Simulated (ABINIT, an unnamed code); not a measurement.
# AlN (P6_3mc): elastic constants by linear response, part 2 of 3

Aim: elastic and dielectric response of AlN (P6_3mc).

ABINIT 10.8.3; DFT LDA, scalar-relativistic, plane waves, PseudoDojo norm-conserving pseudopotentials.

So far. Step 3 (Relaxation): The volume changes by +0.0 % in this run and stands +0.0 % from the first cell.

The database entry behind the starting cell differs from later determinations by our own check (inner coordinate u about 0.002 short), so it need not match the best structure at ambient conditions.

## Step 6: Zone-centre response

The derivative of the wavefunctions by k comes first, since the response to a field is built on it; then the field and the displacements that symmetry doesn't supply are solved at q = 0. Strain perturbations add the elastic and piezoelectric tensors.

It reads the wavefunctions written in step 4.

dfpt_gamma.abi

```
ndtset 2

# common to the responses
getwfk_filepath "gso_WFK"
kptopt 2
nqpt 1
qpt 0.0 0.0 0.0
asr 0
chneut 0

# d/dk
rfelfd1 2
rfdir1 1 1 1
iscf1 -3
tolwfr1 1.0d-20

# displacements, field, strain
rfphon2 1
rfatpol2 1 4
rfdir2 1 1 1
rfelfd2 3
getddk2 1
rfstrs2 3
tolvrs2 1.0d-10
prtwf2 0

# basis, mesh and filling
ecut 51.0
ecutsm 3.0
ngkpt 9 9 4
nshiftk 1
shiftk 0.0 0.0 0.5
istwfk *1
occopt 1
nband 8
nstep 100
diemac 9.0
prtebands 0
prtgsr 0
useylm 1

# cell and atoms
acell 3*1.0 Angstrom
rprim 
    3.031641791 0.0 0.0
    -1.515820895 2.625478806 0.0
    0.0 0.0 4.831776539
ntypat 2
znucl 13 7
natom 4
typat 1 1 2 2
xred 
    1/3 2/3 -0.0016077368
    2/3 1/3 0.4983922632
    1/3 2/3 0.3816077368
    2/3 1/3 0.8816077368
pp_dirpath "./pseudo"
pseudos "Al.upf, N.upf"
```

Run with:

```bash
$ OMP_NUM_THREADS=1 mpirun -n 4 abinit dfpt_gamma.abi > dfpt_gamma.log
```

Numbers of over 12 decimals in the logs are rounded to 6 here.

dfpt_gamma.abo, the main output file:

```text
[banners, grids, parts of the stress and lines that vanish by symmetry left out]
- input  file    -> dfpt_gamma.abi
- output file    -> dfpt_gamma.abo
- root for input  files -> dfpt_gammai
[...]
DATASET    1 : space group P6_3 m c (#186); Bravais hP (primitive hexag.)
[...]
nfft =       96000          nkpt =         162
[...]
DATASET    2 : space group P6_3 m c (#186); Bravais hP (primitive hexag.)
[...]
nfft =       96000          nkpt =         162
[...]
== DATASET  1 ==================================================================
[...]
cutoff_energies: {ecut:  51.0, pawecutdg:  -1.0, }
[...]
-  7.00000   5.00000  180309                  znucl, zion, pspdat
[...]
Perturbation : derivative vs k along direction   1
[...]
-ETOT  1  -25.836493623765     -2.584E+01 2.985E+00 0.000E+00
 ETOT  2  -25.943686153546     -1.072E-01 9.033E-02 0.000E+00
 ETOT  3  -25.944944187423     -1.258E-03 2.386E-04 0.000E+00
 ETOT  4  -25.944964869713     -2.068E-05 1.067E-05 0.000E+00
 ETOT  5  -25.944965276459     -4.067E-07 1.997E-07 0.000E+00
[...]
At SCF step   14   max residual=  1.00E-20 < tolwfr=  1.00E-20 =>converged.
[...]
Perturbation : derivative vs k along direction   2
[...]
-ETOT  1  -25.836472383857     -2.584E+01 2.985E+00 0.000E+00
[...]
At SCF step   14   max residual=  1.00E-20 < tolwfr=  1.00E-20 =>converged.
[...]
Perturbation : derivative vs k along direction   3
[...]
-ETOT  1  -7.623268     -7.623E+00 9.565E-01 0.000E+00
[...]
At SCF step   14   max residual=  9.95E-21 < tolwfr=  1.00E-20 =>converged.
[...]
1        1       1.5159638992   -0.0000000000
     1        2      -0.5251452992    0.0000000000
     1        3       0.0000000000    0.0000000000
     2        1      -0.5251452992    0.0000000000
     2        2       0.9095783397   -0.0000000000
     2        3       0.0000000000    0.0000000000
     3        1       0.0000000000    0.0000000000
     3        2       0.0000000000    0.0000000000
     3        3       0.9294042006   -0.0000000000
[...]
== DATASET  2 ==================================================================
[...]
cutoff_energies: {ecut:  51.0, pawecutdg:  -1.0, }
[...]
Perturbation : displacement of atom   1   along direction   1
[...]
-ETOT  1   6.672841     -1.963E+01 1.563E-01 7.197E+02
[...]
At SCF step    9       vres2   =  9.56E-11 < tolvrs=  1.00E-10 =>converged.
[...]
Perturbation : displacement of atom   1   along direction   3
[...]
-ETOT  1   22.688624211275     -6.947E+01 7.443E-01 1.048E+04
[...]
At SCF step   12       vres2   =  8.32E-11 < tolvrs=  1.00E-10 =>converged.
[...]
Perturbation : displacement of atom   3   along direction   1
[...]
-ETOT  1   9.833168     -1.207E+03 1.547E+00 9.004E+03
[...]
At SCF step   11       vres2   =  2.89E-11 < tolvrs=  1.00E-10 =>converged.
[...]
Perturbation : displacement of atom   3   along direction   3
[...]
-ETOT  1   34.343687572883     -3.138E+03 3.097E+00 1.331E+05
[...]
At SCF step   12       vres2   =  8.19E-12 < tolvrs=  1.00E-10 =>converged.
[...]
Perturbation : homogeneous electric field along direction   1
[...]
-ETOT  1  -105.24970218257     -1.052E+02 7.172E+00 1.296E+04
[...]
Perturbation : homogeneous electric field along direction   3
[...]
-ETOT  1  -33.369805476305     -3.337E+01 2.071E+00 3.189E+03
[...]
-ETOT  1   11.024402356811     -2.059E+01 2.296E+01 1.992E+04
[...]
-ETOT  1   11.020793792824     -2.059E+01 2.713E+01 1.991E+04
[...]
-ETOT  1   10.898877914452     -2.262E+01 1.513E+02 1.933E+04
[...]
-ETOT  1   1.680588     -1.396E+01 1.547E+01 1.912E+03
[...]
-ETOT  1   1.678968     -1.397E+01 1.372E+01 1.912E+03
[...]
At SCF step    9       vres2   =  7.74E-12 < tolvrs=  1.00E-10 =>converged.
[...]
-ETOT  1   2.563627     -1.503E+01 2.966E+00 4.152E+03
[...]
ETOT  8   1.863925     -2.793E-10 2.993E-12 1.271E-09
 ETOT  9   1.863925     -5.613E-13 1.394E-13 2.349E-11
 At SCF step    9       vres2   =  2.35E-11 < tolvrs=  1.00E-10 =>converged.
[...]
Dielectric tensor, in cartesian coordinates,
[...]
1    6   1    6         4.2625931352        -0.0000000000
   1    6   2    6         0.0000000006        -0.0000000000
   1    6   3    6        -0.0000000000        -0.0000000000
   2    6   1    6         0.0000000006        -0.0000000000
   2    6   2    6         4.2625931348        -0.0000000000
   2    6   3    6        -0.0000000000        -0.0000000000
   3    6   1    6        -0.0000000000        -0.0000000000
   3    6   2    6        -0.0000000000        -0.0000000000
   3    6   3    6         4.4896024550        -0.0000000000
  Effective charges, in cartesian coordinates,
[...]
1    1   1    6         2.4993458130         0.0000000000
   2    1   1    6        -0.0000000000         0.0000000000
   3    1   1    6         0.0000000000         0.0000000000
   1    2   1    6         2.4993458130         0.0000000000
   2    2   1    6        -0.0000000000         0.0000000000
[...]
Effective charges, in cartesian coordinates,
[...]
Rigid-atom elastic tensor , in cartesian coordinates,
[...]
2    4   2    7        -0.2731717360         0.0000000000
   2    4   3    7        -0.0000000001         0.0000000000
   2    4   1    8         0.1401243426         0.0000000000
   2    4   2    8         0.0000000108         0.0000000000
   2    4   3    8         0.0000000381         0.0000000000
   3    4   1    7         0.1480883086         0.0000000000
[...]
Rigid-atom proper piezoelectric tensor, in cartesian coordinates,
[...]
3    6   2    8        -0.0000000000         0.0000000000
   3    6   3    8        -0.0000000000         0.0000000000
  Phonon wavevector (reduced coordinates) :  0.00000  0.00000  0.00000
 Phonon energies in Hartree :
[...]
Phonon frequencies in cm-1    :
-  1.755187E-01  2.714380E-01  2.714389E-01  2.411910E+02  2.411910E+02
-  5.806866E+02  6.708001E+02  7.330504E+02  7.330504E+02  7.384656E+02
-  7.384656E+02  7.806340E+02
  Phonon at Gamma, with non-analyticity in the
[...]
Phonon energies in Hartree :
[...]
Phonon frequencies in cm-1    :
-  1.755187E-01  2.714380E-01  2.746817E-01  2.411910E+02  2.411910E+02
-  5.806866E+02  6.708001E+02  7.330504E+02  7.330504E+02  7.384656E+02
-  7.806340E+02  9.757807E+02
  Phonon at Gamma, with non-analyticity in the
[...]
Phonon energies in Hartree :
[...]
Phonon frequencies in cm-1    :
-  1.755187E-01  2.714389E-01  2.746807E-01  2.411910E+02  2.411910E+02
-  5.806866E+02  6.708001E+02  7.330504E+02  7.330504E+02  7.384656E+02
-  7.806340E+02  9.757807E+02
  Phonon at Gamma, with non-analyticity in the
[...]
Phonon energies in Hartree :
[...]
Phonon frequencies in cm-1    :
-  1.939253E-01  2.714380E-01  2.714389E-01  2.411910E+02  2.411910E+02
-  5.806866E+02  7.330504E+02  7.330504E+02  7.384656E+02  7.384656E+02
-  7.806340E+02  9.439975E+02
[...]
fcart2     0.0000000000E+00  0.0000000000E+00  0.0000000000E+00
           strten2     0.0000000000E+00  0.0000000000E+00  0.0000000000E+00
================================================================================
```

Numbers from this step:

* miss of the charge sum rule: 0.001969 e
* largest acoustic frequency at the zone centre before the sum rule: 0.27 cm⁻¹
* highest optical zone-centre mode (no LO-TO term): 780.6 cm⁻¹
* lowest optical zone-centre mode: 241.2 cm⁻¹
* mean high-frequency dielectric constant: 4.338
* largest Born charge in size (third of the trace): 2.557 e

Born charge (rows field, columns displacement), before the sum rule (e), principal values of the symmetric part by kind of site:

```csv
atom,atoms with these values,low,middle,high,mean
Al1,2,2.50,2.50,2.67,2.56
N3,2,-2.67,-2.50,-2.50,-2.56
```

In full for N3:

```
-2.50  0.00  0.00
 0.00 -2.50  0.00
 0.00  0.00 -2.67
```

High-frequency dielectric tensor:

```
4.26 0.00 0.00
0.00 4.26 0.00
0.00 0.00 4.49
```

The acoustic modes at Γ come out as far as 0.3 cm⁻¹ from zero, where they should vanish, a small numerical error; the Born charges miss their sum rule by 0.0020 e, which is good.

## Step 7: Modes with the sum rule

anaddb reads the merged derivatives, imposes the acoustic sum rule and charge neutrality, and adds the LO-TO term along chosen directions. Relaxed-ion constants follow from the clamped ones, the internal strain and the force constants.

anaddb.abi

```
ddb_filepath "gamma_DDB"
output_file "anaddb.abo"
outdata_prefix "anaddb"
asr 1
chneut 1
enunit 2
eivec 1
nph1l 1
qph1l 0.0 0.0 0.0 1.0
dieflag 3
nph2l 3
qph2l 
    1.0 0.0 0.0 0.0
    0.0 0.0 1.0 0.0
    1.0 1.0 1.0 0.0
elaflag 3
instrflag 1
piezoflag 3
```

mrgddb.in

```
gamma_DDB
merged
2
dfpt_gammao_DS2_DDB
gso_DDB
```

Run with:

```bash
$ mrgddb < mrgddb.in > mrgddb.log
$ OMP_NUM_THREADS=1 anaddb anaddb.abi > anaddb.log
```

anaddb.abo, the main output file:

```text
[banners, grids, parts of the stress and lines that vanish by symmetry left out]
-outvars_anaddb: echo values of input variables ----------------------

 Flags :
[...]
Dielectric Tensor and Effective Charges
[...]
Effective charge tensors after
[...]
Phonon wavevector (reduced coordinates) :  0.00000  0.00000  0.00000
 Phonon energies in Hartree :
[...]
Phonon energies in meV     :
-  0.000000E+00  0.000000E+00  0.000000E+00  2.990385E+01  2.990385E+01
-  7.199596E+01  8.316861E+01  9.088666E+01  9.088666E+01  9.155806E+01
-  9.155806E+01  9.678627E+01
 Phonon frequencies in cm-1    :
-  0.000000E+00  0.000000E+00  0.000000E+00  2.411908E+02  2.411908E+02
-  5.806866E+02  6.708001E+02  7.330503E+02  7.330503E+02  7.384655E+02
-  7.384655E+02  7.806339E+02
 Phonon frequencies in Thz     :
-  0.000000E+00  0.000000E+00  0.000000E+00  7.230719E+00  7.230719E+00
-  1.740855E+01  2.011008E+01  2.197630E+01  2.197630E+01  2.213864E+01
-  2.213864E+01  2.340282E+01
 Phonon energies in Kelvin  :
-  0.000000E+00  0.000000E+00  0.000000E+00  3.470198E+02  3.470198E+02
-  8.354784E+02  9.651316E+02  1.054696E+03  1.054696E+03  1.062487E+03
-  1.062487E+03  1.123158E+03
[...]
-  1  0.00000000E+00  3.06532279E-07  2.58687298E-03
-     0.00000000E+00  0.00000000E+00  0.00000000E+00
-  2  0.00000000E+00  3.06532279E-07  2.58687298E-03
-     0.00000000E+00  0.00000000E+00  0.00000000E+00
-  3  0.00000000E+00  3.06532281E-07  2.58687301E-03
-     0.00000000E+00  0.00000000E+00  0.00000000E+00
-  4  0.00000000E+00  3.06532281E-07  2.58687301E-03
-     0.00000000E+00  0.00000000E+00  0.00000000E+00
[...]
-  1  0.00000000E+00 -2.58687298E-03  3.06529314E-07
-     0.00000000E+00  0.00000000E+00  0.00000000E+00
-  2  0.00000000E+00 -2.58687298E-03  3.06529314E-07
-     0.00000000E+00  0.00000000E+00  0.00000000E+00
-  3  0.00000000E+00 -2.58687300E-03  3.06529318E-07
-     0.00000000E+00  0.00000000E+00  0.00000000E+00
-  4  0.00000000E+00 -2.58687300E-03  3.06529318E-07
-     0.00000000E+00  0.00000000E+00  0.00000000E+00
[...]
-  1  2.58687300E-03  0.00000000E+00  0.00000000E+00
-     0.00000000E+00  0.00000000E+00  0.00000000E+00
-  2  2.58687300E-03  0.00000000E+00  0.00000000E+00
-     0.00000000E+00  0.00000000E+00  0.00000000E+00
-  3  2.58687302E-03  0.00000000E+00  0.00000000E+00
-     0.00000000E+00  0.00000000E+00  0.00000000E+00
-  4  2.58687302E-03  0.00000000E+00  0.00000000E+00
-     0.00000000E+00  0.00000000E+00  0.00000000E+00
[...]
-  1  2.16677327E-03  1.55981077E-03  0.00000000E+00
-     0.00000000E+00  0.00000000E+00  0.00000000E+00
-  2 -2.16677327E-03 -1.55981077E-03  0.00000000E+00
-     0.00000000E+00  0.00000000E+00  0.00000000E+00
[...]
-     1         -0.000000    -0.000000    -0.000000     0.000000
-     2         -0.000000     0.000000    -0.000000     0.000000
-     3         -0.000000    -0.000000     0.000000     0.000000
-     4         -0.000000    -0.000000     0.000000     0.000000
-     5          0.000000    -0.000000    -0.000000     0.000000
[...]
-     8         -0.000000     0.000000     0.000000     0.000000
[...]
-   1     Real    0.0000E+00  0.0000E+00  0.0000E+00  0.0000E+00  0.0000E+00  0.0000E+00  0.0000E+00
[...]
-   2     Real    0.0000E+00  0.0000E+00  0.0000E+00  0.0000E+00  0.0000E+00  0.0000E+00  0.0000E+00
[...]
-   3     Real    0.0000E+00  0.0000E+00  0.0000E+00  0.0000E+00  0.0000E+00  0.0000E+00  0.0000E+00
[...]
-   4     Real    0.0000E+00  0.0000E+00  0.0000E+00  0.0000E+00  0.0000E+00  0.0000E+00  0.0000E+00
[...]
-   5     Real    0.0000E+00  0.0000E+00  0.0000E+00  0.0000E+00  0.0000E+00  0.0000E+00  0.0000E+00
[...]
-   8     Real    0.0000E+00  0.0000E+00  0.0000E+00  0.0000E+00  0.0000E+00  0.0000E+00  0.0000E+00
[...]
-   9     Real    0.0000E+00  0.0000E+00  0.0000E+00  0.0000E+00  0.0000E+00  0.0000E+00  0.0000E+00
[...]
-  10     Real    4.9638E-04  2.4708E-04  0.0000E+00  3.5021E-04  0.0000E+00  0.0000E+00  7.4346E-04
[...]
-  11     Real    2.4708E-04  4.9638E-04  0.0000E+00 -3.5021E-04  0.0000E+00  0.0000E+00  7.4346E-04
[...]
Phonon at Gamma, with non-analyticity in the
[...]
Phonon energies in Hartree :
[...]
Phonon energies in meV     :
[...]
-  9.678627E+01  1.209799E+02
 Phonon frequencies in cm-1    :
[...]
-  7.806339E+02  9.757685E+02
 Phonon frequencies in Thz     :
[...]
-  2.340282E+01  2.925280E+01
 Phonon energies in Kelvin  :
[...]
-  1.123158E+03  1.403913E+03
[...]
Phonon at Gamma, with non-analyticity in the
[...]
Phonon energies in Hartree :
[...]
Phonon energies in meV     :
[...]
-  9.678627E+01  1.170374E+02
 Phonon frequencies in cm-1    :
[...]
-  7.806339E+02  9.439702E+02
 Phonon frequencies in Thz     :
[...]
-  2.340282E+01  2.829952E+01
 Phonon energies in Kelvin  :
[...]
-  1.123158E+03  1.358163E+03
[...]
-  4  0.00000000E+00  2.58687296E-03 -5.13068795E-07
-     0.00000000E+00  0.00000000E+00  0.00000000E+00
[...]
-  1  2.58687299E-03  0.00000000E+00  0.00000000E+00
-     0.00000000E+00  0.00000000E+00  0.00000000E+00
-  2  2.58687299E-03  0.00000000E+00  0.00000000E+00
-     0.00000000E+00  0.00000000E+00  0.00000000E+00
-  3  2.58687301E-03  0.00000000E+00  0.00000000E+00
-     0.00000000E+00  0.00000000E+00  0.00000000E+00
-  4  2.58687301E-03  0.00000000E+00  0.00000000E+00
-     0.00000000E+00  0.00000000E+00  0.00000000E+00
[...]
-  1  2.16677532E-03  1.55980794E-03  0.00000000E+00
-     0.00000000E+00  0.00000000E+00  0.00000000E+00
[...]
Phonon at Gamma, with non-analyticity in the
[...]
Phonon energies in Hartree :
[...]
Phonon energies in meV     :
-  0.000000E+00  0.000000E+00  0.000000E+00  2.990385E+01  2.990385E+01
-  7.199596E+01  8.589448E+01  9.088666E+01  9.088666E+01  9.155806E+01
-  9.678627E+01  1.198217E+02
 Phonon frequencies in cm-1    :
-  0.000000E+00  0.000000E+00  0.000000E+00  2.411908E+02  2.411908E+02
-  5.806866E+02  6.927857E+02  7.330503E+02  7.330503E+02  7.384655E+02
-  7.806339E+02  9.664274E+02
 Phonon frequencies in Thz     :
-  0.000000E+00  0.000000E+00  0.000000E+00  7.230719E+00  7.230719E+00
-  1.740855E+01  2.076919E+01  2.197630E+01  2.197630E+01  2.213864E+01
-  2.340282E+01  2.897277E+01
 Phonon energies in Kelvin  :
-  0.000000E+00  0.000000E+00  0.000000E+00  3.470198E+02  3.470198E+02
-  8.354784E+02  9.967640E+02  1.054696E+03  1.054696E+03  1.062487E+03
-  1.123158E+03  1.390473E+03
[...]
-  3  2.13621443E-03 -3.02775059E-03  0.00000000E+00
-     0.00000000E+00  0.00000000E+00  0.00000000E+00
-  4 -2.13621443E-03  3.02775059E-03  0.00000000E+00
-     0.00000000E+00  0.00000000E+00  0.00000000E+00
[...]
Direction                     Dielectric constant
[...]
Elastic Tensor (clamped ion) (unit:10^2GP):
[...]
Elastic Tensor (relaxed ion) (unit:10^2GP):
[...]
Calculation of the tensor related to piezoelectric effetc
[...]
Proper piezoelectric constants (clamped ion) (unit:c/m^2)
[...]
Proper piezoelectric constants (relaxed ion) (unit:c/m^2)
[...]
-0.49758091     -0.00000000     -0.00000004
      0.00000000     -0.00000000      0.00000004
-
```

Read from the output:

```yaml
mean_static_dielectric_constant: 7.925
highest_mode_moved_by_the_lo_to_term: 975.8 cm⁻¹
```

No LO-TO term; unit eigenvectors of the mass-weighted matrix, from anaddb's displacements. The modes at Γ (shares of kinetic energy by element, %):

```csv
mode,frequency (cm⁻¹),Al %,N %
1,0.0,66,34
2,0.0,66,34
3,0.0,66,34
4,241.2,70,30
5,241.2,70,30
6,580.7,99,1
7,670.8,34,66
8,733.1,30,70
9,733.1,30,70
10,738.5,34,66
11,738.5,34,66
12,780.6,1,99
```

Displacements in mode 5 (241.2 cm⁻¹), the largest set to 1:
```
Al1  0.72 -1.00  0.00
Al2 -0.72  1.00  0.00
N3  -0.65  0.91  0.00
N4   0.65 -0.91  0.00
```

Displacements in mode 9 (733.1 cm⁻¹), the largest set to 1:
```
Al1  0.33 -0.47  0.00
Al2 -0.33  0.47  0.00
N3   0.71 -1.00  0.00
N4  -0.71  1.00  0.00
```

Static dielectric tensor (ions relaxed, fixed cell):

```
7.44 0.00 0.00
0.00 7.44 0.00
0.00 0.00 8.89
```

C, clamped ions (GPa):

```
563.2 140.6  88.0   0.0   0.0   0.0
140.6 563.2  88.0   0.0   0.0   0.0
 88.0  88.0 560.4   0.0   0.0   0.0
  0.0   0.0   0.0 144.5   0.0   0.0
  0.0   0.0   0.0   0.0 144.5   0.0
  0.0   0.0   0.0   0.0   0.0 211.3
```

C, relaxed ions (GPa):

```
448.1 192.3 158.2   0.0   0.0   0.0
192.3 448.1 158.2   0.0   0.0   0.0
158.2 158.2 405.0   0.0   0.0   0.0
  0.0   0.0   0.0 121.1   0.0   0.0
  0.0   0.0   0.0   0.0 121.1   0.0
  0.0   0.0   0.0   0.0   0.0 127.9
```

Piezoelectric e, clamped ions (C/m²). Tensor:

```csv
field along,xx,yy,zz,yz,xz,xy
x,0,0,0,0,0.314,0
y,0,0,0,0.314,0,0
z,0.2222,0.2222,-0.2987,0,0,0
```

Piezoelectric e, relaxed ions (C/m²). Tensor:

```csv
field along,xx,yy,zz,yz,xz,xy
x,0,0,0,0,-0.4976,0
y,0,0,0,-0.4976,0,0
z,-0.8887,-0.8887,2.162,0,0,0
```

Under pressure the printed tensor differs from the slope of stress against strain: the pressure of 13 GPa has been added to the upper 3×3 block of the two tables of C.

The rule moves no optical mode by more than 0.1 cm⁻¹.

[end of part 2 of 3]

[Host names and launcher messages were left out of these logs when they were recorded.]

[Logs are printed without paths, hosts, clocks, repeated set-up lines and the standing remarks that a program may print on its own settings, such as how far it seeks lower states.]

[Hosts, paths, dates, database ids (printed as entryN), source tags and the programs' standing remarks are cut or masked in the printed files.]
